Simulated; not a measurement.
# BP (F-43m): Mo_B, q = 0

One charge state (0) of a substitutional impurity in BP (F-43m), run in a cell of 54 host atoms with 1 B taken out and 1 Mo put in.

Program: an electronic-structure code. Level of theory: plane-wave PAW DFT, r2SCAN; relaxation and single points of a defect supercell. Results are calculated unless marked as measured.

## 1. The starting structure

The cell holds 54 atoms: 26 B, 27 P and 1 Mo. Its edges and angles: a = 9.623 Å, b = 9.623 Å, c = 9.623 Å, α = 60.0°, β = 60.0°, γ = 60.0°. It derives from BP (space group F-43m). Nearest the centre at fractional (0.667, 0.333, 0.667): Mo47 at 0.00 Å, P22 at 1.96 Å, P40 at 1.96 Å, P24 at 1.96 Å, P28 at 1.96 Å, B41 at 3.21 Å, B35 at 3.21 Å, B29 at 3.21 Å.

Known beforehand: the electronic dielectric constant, 9.31, and the static one, 9.42, computed on the host (DFPT, PBEsol, on the r2SCAN cell), and a cell off the functional's own equilibrium shifts the ionic part.

The cell's shortest repeat is 9.6 Å.

The total moment is held at 1 μB.

## 2. Geometry, r2SCAN

Each atom starts 0.05 Å or so off its site in a random direction: a symmetric start keeps its symmetry, and would miss off-centre moves and Jahn–Teller distortions. Forces are taken on a 2×2×2 shifted mesh. The electron count is odd, so at least one spin is unpaired; this run locks the moment at 1 μB.

q0_M1.relax/input.yaml

```yaml
crystal:
  lattice:
    - [0.0, 6.80455623, 6.80455623]
    - [6.80455623, 0.0, 6.80455623]
    - [6.80455623, 6.80455623, 0.0]
  atoms:
    - { symbol: B, position: [0.0, 0.0, 0.0] }
    - { symbol: P, position: [0.25, 0.25, 0.25] }
    - { symbol: B, position: [0.0, 0.0, 0.33333333] }
    - { symbol: P, position: [0.25, 0.25, 0.58333333] }
    - { symbol: B, position: [0.0, 0.0, 0.66666667] }
    - { symbol: P, position: [0.25, 0.25, 0.91666667] }
    - { symbol: B, position: [0.0, 0.33333333, 0.0] }
    - { symbol: P, position: [0.25, 0.58333333, 0.25] }
    - { symbol: B, position: [0.0, 0.33333333, 0.33333333] }
    - { symbol: P, position: [0.25, 0.58333333, 0.58333333] }
    - { symbol: B, position: [0.0, 0.33333333, 0.66666667] }
    - { symbol: P, position: [0.25, 0.58333333, 0.91666667] }
    - { symbol: B, position: [0.0, 0.66666667, 0.0] }
    - { symbol: P, position: [0.25, 0.91666667, 0.25] }
    - { symbol: B, position: [0.0, 0.66666667, 0.33333333] }
    - { symbol: P, position: [0.25, 0.91666667, 0.58333333] }
    - { symbol: B, position: [0.0, 0.66666667, 0.66666667] }
    - { symbol: P, position: [0.25, 0.91666667, 0.91666667] }
    - { symbol: B, position: [0.33333333, 0.0, 0.0] }
    - { symbol: P, position: [0.58333333, 0.25, 0.25] }
    - { symbol: B, position: [0.33333333, 0.0, 0.33333333] }
    - { symbol: P, position: [0.58333333, 0.25, 0.58333333] }
    - { symbol: B, position: [0.33333333, 0.0, 0.66666667] }
    - { symbol: P, position: [0.58333333, 0.25, 0.91666667] }
    - { symbol: B, position: [0.33333333, 0.33333333, 0.0] }
    - { symbol: P, position: [0.58333333, 0.58333333, 0.25] }
    - { symbol: B, position: [0.33333333, 0.33333333, 0.33333333] }
    - { symbol: P, position: [0.58333333, 0.58333333, 0.58333333] }
    - { symbol: B, position: [0.33333333, 0.33333333, 0.66666667] }
    - { symbol: P, position: [0.58333333, 0.58333333, 0.91666667] }
    - { symbol: B, position: [0.33333333, 0.66666667, 0.0] }
    - { symbol: P, position: [0.58333333, 0.91666667, 0.25] }
    - { symbol: B, position: [0.33333333, 0.66666667, 0.33333333] }
    - { symbol: P, position: [0.58333333, 0.91666667, 0.58333333] }
    - { symbol: B, position: [0.33333333, 0.66666667, 0.66666667] }
    - { symbol: P, position: [0.58333333, 0.91666667, 0.91666667] }
    - { symbol: B, position: [0.66666667, 0.0, 0.0] }
    - { symbol: P, position: [0.91666667, 0.25, 0.25] }
    - { symbol: B, position: [0.66666667, 0.0, 0.33333333] }
    - { symbol: P, position: [0.91666667, 0.25, 0.58333333] }
    - { symbol: B, position: [0.66666667, 0.0, 0.66666667] }
    - { symbol: P, position: [0.91666667, 0.25, 0.91666667] }
    - { symbol: B, position: [0.66666667, 0.33333333, 0.0] }
    - { symbol: P, position: [0.91666667, 0.58333333, 0.25] }
    - { symbol: B, position: [0.66666667, 0.33333333, 0.33333333] }
    - { symbol: P, position: [0.91666667, 0.58333333, 0.58333333] }
    - { symbol: Mo, position: [0.66666667, 0.33333333, 0.66666667], spin: 1.0 }
    - { symbol: P, position: [0.91666667, 0.58333333, 0.91666667] }
    - { symbol: B, position: [0.66666667, 0.66666667, 0.0] }
    - { symbol: P, position: [0.91666667, 0.91666667, 0.25] }
    - { symbol: B, position: [0.66666667, 0.66666667, 0.33333333] }
    - { symbol: P, position: [0.91666667, 0.91666667, 0.58333333] }
    - { symbol: B, position: [0.66666667, 0.66666667, 0.66666667] }
    - { symbol: P, position: [0.91666667, 0.91666667, 0.91666667] }
  host:
    repeats: [3, 3, 3]
    atoms:
      - { symbol: B, position: [0.0, 0.0, 0.0] }
      - { symbol: P, position: [0.75, 0.75, 0.75] }
basis:
  ecutwfc: 500
  xc_grid: 2
hamiltonian:
  xc: r2scan
  pseudopotentials: { kind: paw, paw: { folder: soft_1 } }
kpoints:
  mp_grid: { grid: [2, 2, 2], shift: [0.5, 0.5, 0.5] }
magnetization:
  spin_polarized: true
  initial_magnetization: 1
  spin_locking: { lock_magnetization: hard }
scf:
  occupations: { method: fixed }
  max_iter: 100
output:
  forces: true
  charged_corrections:
    epsilon: 9.31
    static_epsilon: 9.42
    defect_position: [0.666667, 0.333333, 0.666667]
relax:
  f_tol: 0.02
  max_steps: 80
  random_displacement: { amplitude: 0.05, seed: 267 }
checkpoint:
  write: "../q0_M1.relax.run"
  compress: false
  write_wavefunctions: true
  write_every: 100000
```

Launch:

```console
dft run input.yaml --threads 4 --pin off --max-ram 7536MiB --backend cpu --events-out ev --progress --plain --runs-dir out
```

Numbers of over 12 decimals in the logs are rounded to 6 here.

What it wrote:

```text
[... repeated set-up lines and file paths are left out, and long positions are rounded to six places ...]
Warning: This run holds its total moment fixed (magnetization.spin_locking.lock_magnetization: hard) and mixes its density by anderson or broyden (scf.mixing.algorithm, typed or taken by auto). [...]
Engine: dft, aarch64-unknown-linux-gnu
Pseudopotentials: kind: paw
Pseudopotential: B, paw, valence charge 3, recommended cutoff 500 eV (meta_gga), soft_1/B.paw
Pseudopotential: P, paw, valence charge 5, recommended cutoff 500 eV (meta_gga), soft_1/P.paw
Pseudopotential: Mo, paw, valence charge 14, recommended cutoff 500 eV (meta_gga), soft_1/Mo.paw
Functional definition: r2SCAN
  parameter k0 = 0.174
  parameter k1 = 0.065
  parameter a1 = 4.9479
  exchange = r2scan_x(k0 = k0, k1 = k1, a1 = a1)
  correlation = r2scan_c
Crystal: 54 atoms, lattice volume = 630.129 Å³
Basis set: ecut = 500 eV, 16049 PW (Γ), exchange–correlation on 144×144×144 points (8 copies of the dense FFT grid, shifted against one another)
Bands: 168, of which v1, the nominal top of the filled ones, is band 114 counted from 1 (113 counted from 0)
Symmetry: 1 space group operations
k-points: 4 of 8 (time reversal used)
Non-local potential: B, projectors of the file, l = 0: 2, l = 1: 2, l = 2: 1
Non-local potential: P, projectors of the file, l = 0: 2, l = 1: 2, l = 2: 1
Non-local potential: Mo, projectors of the file, l = 0: 3, l = 1: 2, l = 2: 2, l = 3: 1
PAW form: soft (Blöchl's): semilocal exchange-correlation on the pseudo side does not see the compensation charge
PAW frozen core: B, regenerated for the run's functional (the file was generated under x = pbe(κ = 0.804, μ = 0.219515), c = pbe(β = 0.066725))
PAW frozen core: P, regenerated for the run's functional (the file was generated under x = pbe(κ = 0.804, μ = 0.219515), c = pbe(β = 0.066725))
PAW frozen core: Mo, regenerated for the run's functional (the file was generated under x = pbe(κ = 0.804, μ = 0.219515), c = pbe(β = 0.066725))
PAW one-centre angular grid: B, 302 points (default); XC on 223 of its mesh's 2233 points in the sphere
PAW one-centre angular grid: P, 302 points (default); XC on 160 Gauss nodes
PAW one-centre angular grid: Mo, 590 points (default); XC on 160 Gauss nodes
Initial density: superposition of atomic densities (chi_scale 0.1, normalization cell)
Starting moments: Σ|m| = 1 μB on 1 of 54 sites
Initial wavefunctions: pseudopotential atomic-orbital guess
Functional: x = r2scan, c = r2scan; τ floored in thin density (d = 2e-4 eV/Å³)
SCF iter   1: F=—  HF=-29559.128066 eV  |F-HF|=—  |Δ(HF+E_count)|=         —  Δρ=4.27e-2 (↑4.27e-2 ↓4.25e-2)  dr2=4.86e1  dr2_τ=1.46e0  dr2_m=1.98e-1  M=1.000 μB ∫|m|=1.053 μB  β_m=1.20  ethr=3.10e-3  ⟨swp⟩=6.0  Hψ=4816  notcnv=0  defer=412
preconditioner: auto → Resta (q_TF=auto, 2.301 Å⁻¹)  ε∞=4.6  [insulator: Δε(μ)=0.239 eV  Ē_g=11.502 eV  n_scr=136 (ndim 8)  ℏωp=21.9 eV  f_vac=0.000  ε∞_Penn≈4.6]
spin=Collinear: Resta preconditioning applied to the charge; magnetization (m = ρ↑ − ρ↓) channel mixes plain (no charge-response kernel on spin).
SCF iter   2: F=—  HF=-29552.994677 eV  |F-HF|=—  |Δ(HF+E_count)|=    6.13e0  Δρ=2.96e-2 (↑2.96e-2 ↓2.94e-2)  dr2=2.21e1  dr2_τ=5.41e-2  dr2_m=2.20e-3  M=1.000 μB ∫|m|=1.123 μB  β_m=1.20  ethr=3.10e-3  ⟨swp⟩=2.9  Hψ=2082  notcnv=0  defer=412  κ⁻¹=1.0e0(r=1)
SCF iter   3: F=—  HF=-29549.976117 eV  |F-HF|=—  |Δ(HF+E_count)|=    3.02e0  Δρ=1.12e-2 (↑1.11e-2 ↓1.12e-2)  dr2=2.92e0  dr2_τ=1.34e-2  dr2_m=3.38e-3  M=1.000 μB ∫|m|=1.205 μB  β_m=1.20  ethr=3.10e-3  ⟨swp⟩=3.0  Hψ=1884  notcnv=0  defer=415  κ⁻¹=7.7e-2(r=2)
SCF iter   4: F=—  HF=-29549.819461 eV  |F-HF|=—  |Δ(HF+E_count)|=   1.57e-1  Δρ=5.31e-3 (↑5.31e-3 ↓5.29e-3)  dr2=7.35e-1  dr2_τ=3.41e-3  dr2_m=4.25e-4  M=1.000 μB ∫|m|=1.176 μB  β_m=1.20  ethr=1.29e-3  ⟨swp⟩=2.6  Hψ=1875  notcnv=0  defer=412  κ⁻¹=1.7e-2(r=3)
SCF iter   5: F=—  HF=-29549.794475 eV  |F-HF|=—  |Δ(HF+E_count)|=   2.50e-2  Δρ=2.10e-3 (↑2.10e-3 ↓2.09e-3)  dr2=1.25e-1  dr2_τ=6.83e-4  dr2_m=2.35e-4  M=1.000 μB ∫|m|=1.133 μB  β_m=1.20  ethr=3.24e-4  ⟨swp⟩=3.0  Hψ=1714  notcnv=0  defer=420  κ⁻¹=2.8e-3(r=4)
SCF iter   6: F=—  HF=-29549.802002 eV  |F-HF|=—  |Δ(HF+E_count)|=   7.53e-3  Δρ=8.01e-4 (↑8.01e-4 ↓7.72e-4)  dr2=1.04e-2  dr2_τ=1.73e-4  dr2_m=7.95e-5  M=1.000 μB ∫|m|=1.131 μB  β_m=1.20  ethr=5.50e-5  ⟨swp⟩=3.2  Hψ=2095  notcnv=0  defer=420  κ⁻¹=3.4e-4(r=5)
SCF iter   7: F=—  HF=-29549.805203 eV  |F-HF|=—  |Δ(HF+E_count)|=   3.20e-3  Δρ=5.13e-4 (↑5.13e-4 ↓5.01e-4)  dr2=3.41e-3  dr2_τ=9.77e-5  dr2_m=1.25e-5  M=1.000 μB ∫|m|=1.132 μB  β_m=1.20  ethr=4.57e-6  ⟨swp⟩=3.0  Hψ=1733  notcnv=0  defer=420  κ⁻¹=6.5e-5(r=6)
SCF iter   8: F=—  HF=-29549.806754 eV  |F-HF|=—  |Δ(HF+E_count)|=   1.55e-3  Δρ=2.03e-4 (↑1.85e-4 ↓2.03e-4)  dr2=4.94e-4  dr2_τ=1.06e-5  dr2_m=4.52e-6  M=1.000 μB ∫|m|=1.134 μB  β_m=1.20  ethr=1.50e-6  ⟨swp⟩=2.5  Hψ=2331  notcnv=0  defer=420  κ⁻¹=6.0e-6(r=7)
SCF iter   9: F=—  HF=-29549.807009 eV  |F-HF|=—  |Δ(HF+E_count)|=   2.55e-4  Δρ=8.25e-5 (↑8.25e-5 ↓7.77e-5)  dr2=9.22e-5  dr2_τ=9.58e-7  dr2_m=9.03e-7  M=1.000 μB ∫|m|=1.134 μB  β_m=1.20  ethr=2.17e-7  ⟨swp⟩=2.0  Hψ=1844  notcnv=0  defer=420  κ⁻¹=2.6e-6(r=8)
SCF iter  10: F=—  HF=-29549.807057 eV  |F-HF|=—  |Δ(HF+E_count)|=   4.80e-5  Δρ=2.81e-5 (↑2.81e-5 ↓2.13e-5)  dr2=9.84e-6  dr2_τ=1.44e-7  dr2_m=3.19e-7  M=1.000 μB ∫|m|=1.133 μB  β_m=1.20  ethr=4.41e-9  ⟨swp⟩=3.0  Hψ=4536  notcnv=0  κ⁻¹=6.6e-7(r=8)
SCF iter  11: F=—  HF=-29549.807059 eV  |F-HF|=—  |Δ(HF+E_count)|=   1.68e-6  Δρ=1.17e-5 (↑1.17e-5 ↓9.63e-6)  dr2=1.87e-6  dr2_τ=7.43e-8  dr2_m=1.56e-7  M=1.000 μB ∫|m|=1.133 μB  β_m=1.20  ethr=4.33e-9  ⟨swp⟩=4.0  Hψ=3516  notcnv=0  κ⁻¹=1.7e-6(r=8)
SCF iter  12: F=—  HF=-29549.807059 eV  |F-HF|=—  |Δ(HF+E_count)|=   4.99e-7  Δρ=8.66e-6 (↑5.34e-6 ↓8.66e-6)  dr2=7.54e-7  dr2_τ=2.49e-8  dr2_m=6.54e-8  M=1.000 μB ∫|m|=1.133 μB  β_m=1.20  ethr=8.25e-10  ⟨swp⟩=4.0  Hψ=3204  notcnv=0  κ⁻¹=6.4e-7(r=8)
SCF iter  13: F=-29549.807059 eV  HF=-29549.807059 eV  |F-HF|=2.51e-7  |Δ(HF+E_count)|=   5.51e-8  Δρ=6.20e-6 (↑4.03e-6 ↓6.20e-6)  dr2=4.33e-7  dr2_τ=1.29e-8  dr2_m=1.81e-8  M=1.000 μB ∫|m|=1.133 μB  ethr=3.32e-10  ⟨swp⟩=3.5  Hψ=3195  notcnv=0
SCF 1 converged in 13 iterations: F = -29549.807059 eV  dr2 = 4.33e-7
  greatest PAW one-centre occupation: 1.001 electrons in one spin orbital (limit 2), on the Mo atom at site 46 (counted from 0), in its partial waves of l = 1
relax step   1: F+E_penalty+E_count = -29549.80705883 eV  Δ(F+E_penalty+E_count) = +0.000e0 eV  max|allowed force component| = 8.501e0 eV/Å  Δτ_max = 0.0000 Å  (13 SCF iters, dr2 threshold 1.00e-5 eV, accepted)
[... the SCF cycles and remarks between the steps are left out from here to the last step ...]
relax step   2: F+E_penalty+E_count = -29555.30015075 eV  Δ(F+E_penalty+E_count) = -5.493e0 eV  max|allowed force component| = 2.156e0 eV/Å  Δτ_max = 0.1949 Å  (21 SCF iters, dr2 threshold 1.00e-4 eV, accepted)
relax step   3: F+E_penalty+E_count = -29556.38249435 eV  Δ(F+E_penalty+E_count) = -1.082e0 eV  max|allowed force component| = 2.602e-1 eV/Å  Δτ_max = 0.1192 Å  (8 SCF iters, dr2 threshold 1.00e-4 eV, accepted)
relax step   4: F+E_penalty+E_count = -29556.40095717 eV  Δ(F+E_penalty+E_count) = -1.846e-2 eV  max|allowed force component| = 4.621e-2 eV/Å  Δτ_max = 0.0183 Å  (7 SCF iters, dr2 threshold 4.23e-6 eV, accepted)
SCF iter   1: F=—  HF=-29556.401221 eV  |F-HF|=—  |Δ(HF+E_count)|=         —  Δρ=1.50e-4 (↑1.50e-4 ↓1.38e-4)  dr2=3.95e-4  dr2_τ=3.34e-4  dr2_m=2.22e-5  M=1.000 μB ∫|m|=1.245 μB  β_m=1.20  ethr=2.38e-6  ⟨swp⟩=5.0  Hψ=2714  notcnv=0  defer=420
SCF iter   2: F=—  HF=-29556.401876 eV  |F-HF|=—  |Δ(HF+E_count)|=   6.55e-4  Δρ=9.46e-5 (↑9.46e-5 ↓9.35e-5)  dr2=1.53e-4  dr2_τ=1.61e-6  dr2_m=4.50e-7  M=1.000 μB ∫|m|=1.245 μB  β_m=1.20  ethr=1.74e-7  ⟨swp⟩=2.4  Hψ=2319  notcnv=0  defer=419  κ⁻¹=1.0e0(r=1)
SCF iter   3: F=—  HF=-29556.401872 eV  |F-HF|=—  |Δ(HF+E_count)|=   3.49e-6  Δρ=6.31e-5 (↑6.21e-5 ↓6.31e-5)  dr2=6.14e-5  dr2_τ=5.24e-7  dr2_m=6.11e-8  M=1.000 μB ∫|m|=1.245 μB  β_m=1.20  ethr=6.76e-8  ⟨swp⟩=2.0  Hψ=983  notcnv=0  defer=419  κ⁻¹=5.1e-2(r=2)
SCF iter   4: F=—  HF=-29556.401642 eV  |F-HF|=—  |Δ(HF+E_count)|=   2.30e-4  Δρ=1.93e-5 (↑1.93e-5 ↓1.93e-5)  dr2=5.96e-6  dr2_τ=8.09e-8  dr2_m=1.32e-8  M=1.000 μB ∫|m|=1.245 μB  β_m=1.20  ethr=2.71e-8  ⟨swp⟩=2.0  Hψ=1862  notcnv=0  defer=418  κ⁻¹=6.3e-3(r=3)
SCF iter   5: F=—  HF=-29556.401643 eV  |F-HF|=—  |Δ(HF+E_count)|=   1.06e-6  Δρ=9.48e-6 (↑9.48e-6 ↓9.20e-6)  dr2=1.70e-6  dr2_τ=1.17e-8  dr2_m=4.37e-9  M=1.000 μB ∫|m|=1.245 μB  β_m=1.20  ethr=2.63e-9  ⟨swp⟩=2.0  Hψ=1846  notcnv=0  defer=418  κ⁻¹=1.6e-3(r=4)
SCF iter   6: F=—  HF=-29556.401644 eV  |F-HF|=—  |Δ(HF+E_count)|=   4.32e-7  Δρ=3.07e-6 (↑2.92e-6 ↓3.07e-6)  dr2=1.70e-7  dr2_τ=2.01e-9  dr2_m=2.45e-9  M=1.000 μB ∫|m|=1.245 μB  β_m=1.20  ethr=7.48e-10  ⟨swp⟩=2.0  Hψ=1862  notcnv=0  defer=418  κ⁻¹=2.0e-4(r=5)
SCF iter   7: F=-29556.401644 eV  HF=-29556.401644 eV  |F-HF|=1.29e-8  |Δ(HF+E_count)|=   4.90e-8  Δρ=2.07e-6 (↑1.89e-6 ↓2.07e-6)  dr2=6.91e-8  dr2_τ=5.76e-10  dr2_m=3.41e-10  M=1.000 μB ∫|m|=1.245 μB  ethr=4.41e-11  ⟨swp⟩=5.0  Hψ=3528  notcnv=0
SCF 5 converged in 7 iterations: F = -29556.401644 eV  dr2 = 6.91e-8
relax step   5: F+E_penalty+E_count = -29556.40164375 eV  Δ(F+E_penalty+E_count) = -6.866e-4 eV  max|allowed force component| = 1.302e-2 eV/Å  Δτ_max = 0.0040 Å  (7 SCF iters, accepted)
NSCF: frozen V_eff on 4 k-points
the band table was solved once a step of the walk had ended and its energy, with any forces and stress, was formed, with the checks that follow a solve (8191 applications of the Hamiltonian). They found nothing against the state; [...]
iter 1 solved again at ethr=3.05e-11 eV; its pass at ethr=3.10e-3 eV (dr2=6.92e-8 eV) is discarded
SCF iter   1: F=—  HF=-29556.401644 eV  |F-HF|=—  |Δ(HF+E_count)|=         —  Δρ=2.07e-6 (↑1.89e-6 ↓2.07e-6)  dr2=6.92e-8  dr2_τ=5.76e-10  dr2_m=3.40e-10  M=1.000 μB ∫|m|=1.245 μB  β_m=1.20  ethr=3.05e-11  ⟨swp⟩=1.0  Hψ=3760  notcnv=0
SCF iter   2: F=-29556.401644 eV  HF=-29556.401644 eV  |F-HF|=1.07e-8  |Δ(HF+E_count)|=   8.78e-9  Δρ=1.51e-6 (↑1.44e-6 ↓1.51e-6)  dr2=3.92e-8  dr2_τ=2.89e-10  dr2_m=4.61e-11  M=1.000 μB ∫|m|=1.245 μB  ethr=3.05e-11  ⟨swp⟩=3.5  Hψ=3196  notcnv=0
SCF 6 converged in 2 iterations: F = -29556.401644 eV  dr2 = 3.92e-8
NSCF: frozen V_eff on 4 k-points
the band table was solved once a step of the walk had ended and its energy, with any forces and stress, was formed, with the checks that follow a solve (4962 applications of the Hamiltonian). They found nothing against the state; [...]
SCF converged after 2 iterations
Stability not checked: this state was not tested for a lower state beside it, because the mixer in use, unlike msr1, does not test its closes by its own steps (another_mixer; see scf.mixing.algorithm and scf.lower_state_search)
Magnetization: 1.0000 μB (114.0000 up, 113.0000 down)
Absolute magnetization: 1.2471 μB (∫|ρ↑−ρ↓|, with the PAW one-centre terms)
Spin contamination: 0.0257 ħ² per cell (⟨S²⟩ above its minimum at these occupations)
Per-site moments (μB) at R_I (Å): [(-6.841375610499954e-5, 0.808642), (0.000529796, 0.793429), (1.1946900920595877e-5, 0.808361), [... 51 left out ...]
Free energy (F): -29556.401644 eV
Harris-Foulkes:  -29556.401644 eV  (|F-HF|=1.07e-8)
Internal energy: -29556.401644 eV  (E = F + TS)
E sigma→0 (E₀):  -29556.401644 eV
Fermi energy:    10.413363 (↑ 9.987103, ↓ 10.413363) eV
--- Per-component energies (eV) ---
  E_band       = 381.954787
  E_kinetic    = 3663.859713
  E_local      = -3266.363561  (includes V_loc(G=0)·N_el)
  E_nonlocal   = 1198.666876
  E_hartree    = 1118.681634
  E_xc         = -2888.927359
  E_vxc        = -3160.268238  (∫ρ·V_xc dr)
  E_paw        = -20584.560401  (= ΣΔE_a)
  E_vpaw       = -439.976626  (= ΣTr[D̂ρ^β])
  E_aug_tail   = 0.000030  (compensation charges beyond the density's cutoff)
  E_vtau       = 148.673456  (kinetic-family band-sum trace: ∫τ·v_τ [+ j·A + Jᵃ·Aᵃ] dr)
  E_ewald      = -8794.605137
  E_core_change = -3.153439  (= ΣΔE_core)
  E_smearing   = -0.000000  (= −TS)
  E_closure    = -0.000000  (closes the sum)
  Σ components = -29556.401644   (vs F -29556.401644, Δ=0.00e0)
--- Forces (eV/Å), atoms counted from 1 ---
  atom   1  B      0.00271771    -0.00264905     0.00121701
  atom   2  P      0.00195455    -0.00170853     0.00052421
  [... 19 atoms left out ...]
  atom  22  P     -0.00031689    -0.01137507    -0.00828568
  [... 1 atom left out ...]
  atom  24  P      0.00345249     0.00704263     0.00280937
  atom  25  B     -0.00014765     0.00015235    -0.00011771
  [... 2 atoms left out ...]
  atom  28  P      0.00063453     0.00661117     0.00162287
  atom  29  B      0.00212606     0.00076211    -0.00136789
  [... 5 atoms left out ...]
  atom  35  B      0.00428320    -0.00474672     0.00289583
  [... 4 atoms left out ...]
  atom  40  P      0.00170920    -0.00286542     0.00250685
  atom  41  B      0.00021657     0.00865871     0.00092400
  [... 3 atoms left out ...]
  atom  45  B      0.00005301     0.00171398     0.01091239
  [... 1 atom left out ...]
  atom  47  Mo    -0.01305619    -0.00908742    -0.00864685
  [... 7 atoms left out ...]
  max |Σ_I F_I| component: 3.19e-3 eV/Å
--- Band table (eV; the first three rows and the last of 8) ---
  k-point 0 ↑: bands = ["-51.7623", "-25.5456", "-25.5386", "-25.2257", [... 160 left out ...] "16.0553", "16.4137", "16.4234", "16.4510"]
  k-point 1 ↑: bands = ["-51.7623", "-25.5456", "-25.5386", "-25.2257", [... 160 left out ...] "15.9384", "16.0187", "16.1257", "16.2133"]
  [... further k-points left out ...]
--- Relaxed structure (5 steps of the walk, 5 accepted, 0 SCFs on fresh bases) ---
  F+E_penalty+E_count = -29556.40164375 eV   max|allowed force component| = 1.302e-2 eV/Å
  atoms:
    - { symbol: B, position: [-0.000804, -4.931516828975732e-6, 0.000128] }
    - { symbol: P, position: [0.249036, 0.249851, 0.250068] }
    [... 19 atoms left out ...]
    - { symbol: P, position: [0.570732, 0.237716, 0.571574] }
    [... 1 atom left out ...]
    - { symbol: P, position: [0.572301, 0.239941, 0.947778] }
    - { symbol: B, position: [0.327905, 0.333149, 0.005283] }
    [... 2 atoms left out ...]
    - { symbol: P, position: [0.572796, 0.613984, 0.573719] }
    - { symbol: B, position: [0.327393, 0.333273, 0.667952] }
    [... 5 atoms left out ...]
    - { symbol: B, position: [0.328240, 0.670018, 0.667901] }
    [... 4 atoms left out ...]
    - { symbol: P, position: [0.946839, 0.239908, 0.573347] }
    - { symbol: B, position: [0.666195, -0.005660, 0.667103] }
    [... 3 atoms left out ...]
    - { symbol: B, position: [0.666974, 0.333237, 0.328284] }
    [... 1 atom left out ...]
    - { symbol: Mo, position: [0.664359, 0.331532, 0.665325] }
    [... 7 atoms left out ...]
```

The job ended after 8.1 min (4 threads of Arm Neoverse V1, shared host; peak memory 3.7 GiB; 32 min of CPU time).

(Part 1 of 2 ends here.)

[Logs are printed without paths, hosts, clocks, repeated set-up lines and the standing remarks that a program may print on its own settings, such as how far it seeks lower states.]

[Hosts, paths, dates, database ids (printed as entryN), source tags and the programs' standing remarks are cut or masked in the printed files.]

[A defect's name tells the site on which it was built; relaxed atoms can leave that site.]

[For some hosts the program warned that the k-mesh of the response run may be too coarse for force constants and the static dielectric constant; such warnings are not shown here.]
